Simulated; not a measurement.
**HfB (Fm-3m): phonon inputs changed**

Wanted: the effect of changed and faulty phonon settings on HfB (Fm-3m).

Program: an electronic-structure code. Level of theory: DFT PBEsol, scalar-relativistic, plane waves, PAW. Results are calculated unless marked as measured.

Most raw output is cut from this account.

## (1) Starting point

It takes space group Fm-3m (No. 225, cubic). The conventional cell has a = 4.787 Å, b = 4.787 Å, c = 4.787 Å, α = 90.00°, β = 90.00°, γ = 90.00°. Nearest to Hf lie 6 B at 2.39 Å. Nearest to B lie 6 Hf at 2.39 Å. Farther neighbours are not listed.

## (2) Linear response at the zone centre

The cell comes from relaxations at this level that are not shown. The zone centre comes first: it holds the modes that light can see, as far as symmetry allows. No field response is asked, since the mesh shows no gap.

input.yaml

```yaml
crystal:
  lattice:
    - [0.0, 2.393636569, 2.393636569]
    - [2.393636569, 0.0, 2.393636569]
    - [2.393636569, 2.393636569, 0.0]
  atoms:
    - { symbol: Hf, position: [0.5, 0.5, 0.5] }
    - { symbol: B, position: [0.0, 0.0, 0.0] }
kpoints:
  mp_grid: { grid: [16, 16, 16] }
hamiltonian:
  xc: pbesol
scf:
  occupations: { method: methfessel_paxton, width: 0.15 }
output:
  eigenvalues: true
phonons:
  method: dfpt
```

Run with:

```console
$ dft run input.yaml --threads 4 --pin off --max-ram 7168MiB --backend cpu --events-out ev --progress --plain --runs-dir out
```

Wall time 29 s (4 threads of Arm Neoverse N1, shared host); peak memory 0.81 GiB.

Numbers from this step:

* volume per atom: 13.71 Å³
* gap on the k-mesh: 0 eV
* sum-rule residual before enforcement: 3.41e-6 eV/Å²
* point group: m-3m
* highest optical mode at the zone centre (no LO-TO term): 469.6 cm⁻¹
* lowest optical zone-centre mode: 469.6 cm⁻¹

Patterns of degenerate modes are one choice out of their space. Modes at Γ, with each element's share of the kinetic energy:

```
mode  frequency (cm⁻¹)  symmetry  Hf %  B %
   1               0.0  acoustic    94    6
   2               0.0  acoustic    94    6
   3               0.0  acoustic    94    6
   4             469.6       T1u     6   94
   5             469.6       T1u     6   94
   6             469.6       T1u     6   94
```

Displacements in mode 6 (469.6 cm⁻¹), the largest set to 1:
```
Hf1  0.00  0.00 -0.06
B2   0.00  0.00  1.00
```

Before it was imposed, the acoustic sum rule was missed by 3.4e-6 eV/Å². Small misses are needed for a sound result but don't prove that mesh and cutoff are converged. The lowest optical mode is real, 470 cm⁻¹.

## (3) Phonons on a q mesh

Stability and thermal properties need the whole zone. Linear response on a 4×4×4 q mesh gives force constants as far as a supercell of that size would.

input.yaml: that of step 2 with these lines changed.

```diff
@@ -18 +18,8 @@
   method: dfpt
+  qmesh: [4, 4, 4]
+  temperatures: { t_max: 1000, t_step: 50 }
+  qpath:
+    path:
+      - [[0.0, 0.0, 0.0], [0.5, 0.0, 0.5], [0.625, 0.25, 0.625]]
+      - [[0.375, 0.375, 0.75], [0.0, 0.0, 0.0], [0.5, 0.5, 0.5], [0.5, 0.25, 0.75], [0.5, 0.0, 0.5]]
+    npoints: 10
```

The job ended after 17 min (4 threads; peak memory 4.7 GiB).

This step gave:

* sum-rule residual before enforcement: 1.04e-5 eV/Å²
* lowest frequency on the path: 0 cm⁻¹
* highest frequency on the path or at a solved wavevector: 575.9 cm⁻¹
* mean frequency: 314.2 cm⁻¹
* Debye temperature (second moment): 678 K
* logarithmic mean frequency: 251.4 cm⁻¹
* lowest mode on the q mesh (acoustic modes at Γ apart): 74.31 cm⁻¹
* zero-point energy per atom: 58.42 meV
* heat capacity at 300 K: 19.98 J/(mol atoms K)
* vibrational entropy at 300 K: 23.09 J/(mol atoms K)
* edges of the widest gap between branches, on path and mesh: 159.3, 451 cm⁻¹

Frequencies (cm⁻¹) solved at each irreducible wavevector; negative means imaginary. Frequencies by wavevector, by row:

```
q in reciprocal lattice units  star  mode 1  mode 2  mode 3  mode 4  mode 5  mode 6
                        0 0 0     1       0       0       0   469.6   469.6   469.6
                     0 0 0.25     8     100     100   129.2   483.1   483.1   508.7
                     0 0 -0.5     4   146.6   148.3   148.3   461.7   461.7   497.1
                  0 0.25 0.25     6    74.3    74.3   149.1   490.4     501     501
                  0 0.25 -0.5    24   129.9   137.5   155.7   484.8   495.4   542.4
                 0 0.25 -0.25    12   111.1   145.3   147.8   451.1   490.4   518.4
                  0 -0.5 -0.5     3   120.7   120.7   159.3   488.7   488.7   575.9
              0.25 -0.5 -0.25     6     140     140   145.9   453.2   525.3   525.3
```

Symmetry leaves 8 wavevectors to solve. The lowest mode among them, the acoustic zeros apart, lies at q = (0, 0.25, 0.25) and is real, 74.3 cm⁻¹.

## (4) Test: Fermi-Dirac smearing 1 eV

The change under test: Fermi-Dirac smearing 1 eV. Smearing changes how the states near the Fermi level or the gap screen a displacement. Against the base run the input also has a 2×2×2 q mesh and a cap on SCF iterations.

input.yaml: that of step 3 with these lines changed.

```diff
@@ -13,3 +13,4 @@
 scf:
-  occupations: { method: methfessel_paxton, width: 0.15 }
+  occupations: { method: fermi_dirac, width: 1.0 }
+  max_iter: 90
 output:
@@ -18,3 +19,3 @@
   method: dfpt
-  qmesh: [4, 4, 4]
+  qmesh: [2, 2, 2]
   temperatures: { t_max: 1000, t_step: 50 }
```

It took 85 s on 4 threads; peak memory 2 GiB.

The run was cut off at the time limit after its SCF cycle had converged; no result of it is taken.

The program's message: “Warning: RAYON”

The fault put into the input: a smearing of electronvolts.

## (5) Test: cold smearing 0.2 eV

The change under test: cold smearing 0.2 eV. Smearing changes how the states near the Fermi level or the gap screen a displacement. Against the base run the input also has a 2×2×2 q mesh.

input.yaml: that of step 4 with these lines changed.

```diff
@@ -13,4 +13,3 @@
 scf:
-  occupations: { method: fermi_dirac, width: 1.0 }
-  max_iter: 90
+  occupations: { method: cold, width: 0.2 }
 output:
```

The job ended after 85 s (4 threads; peak memory 1.7 GiB).

The run was cut off at the time limit after its SCF cycle had converged; no result of it is taken.

The program's message: “Warning: RAYON”

## (6) Test: Fermi-Dirac smearing 0.025 eV

The change under test: Fermi-Dirac smearing 0.025 eV. Smearing changes how the states near the Fermi level or the gap screen a displacement. Against the base run the input also has a 2×2×2 q mesh.

input.yaml: that of step 5 with these lines changed.

```diff
@@ -13,3 +13,3 @@
 scf:
-  occupations: { method: cold, width: 0.2 }
+  occupations: { method: fermi_dirac, width: 0.025 }
 output:
```

The job ended after 84 s (4 threads; peak memory 1.7 GiB).

The run was cut off at the time limit after its SCF cycle had converged; no result of it is taken.

The program's message: “Warning: RAYON”

## (7) Test: shifted k mesh

The change under test: shifted k mesh. A shifted mesh samples other points and can lower the symmetry. Against the base run the input also has a 2×2×2 q mesh.

input.yaml: that of step 6 with these lines changed.

```diff
@@ -9,3 +9,3 @@
 kpoints:
-  mp_grid: { grid: [16, 16, 16] }
+  mp_grid: { grid: [16, 16, 16], shift: [0.5, 0.5, 0.5] }
 hamiltonian:
@@ -13,3 +13,3 @@
 scf:
-  occupations: { method: fermi_dirac, width: 0.025 }
+  occupations: { method: methfessel_paxton, width: 0.15 }
 output:
```

It took 85 s on 4 threads; peak memory 2.6 GiB.

The run was cut off at the time limit after its SCF cycle had converged; no result of it is taken.

The program's message: “Warning: rende”

## (8) Summary of results

| Property | Result |
| --- | --- |
| highest optical mode at the zone centre (no LO-TO term), base | 470 cm⁻¹ |
| lowest optical zone-centre mode, base | 470 cm⁻¹ |

**Reading.** With Fermi-Dirac smearing 1 eV the run was stopped at its time limit after 85 s, which says nothing on the setting. With cold smearing 0.2 eV the run was stopped at its time limit after 85 s, which says nothing on the setting. With Fermi-Dirac smearing 0.025 eV the run was stopped at its time limit after 84 s, which says nothing on the setting. With shifted k mesh the run was stopped at its time limit after 85 s, which says nothing on the setting. With no gap, or one that is small against the smearing, the frequencies hang on the k mesh and the smearing, most of all near Kohn anomalies. The phonon runs are without spin polarisation, although the cell has an odd electron count. Spin-orbit coupling is left out, which can matter for the heavy elements here. These are harmonic frequencies at zero temperature: anharmonic shifts, linewidths and thermal expansion are left out.

[Logs are printed without paths, hosts, clocks, repeated set-up lines and the standing remarks that a program may print on its own settings, such as how far it seeks lower states.]

[Hosts, paths, dates, database ids (printed as entryN), source tags and the programs' standing remarks are cut or masked in the printed files.]
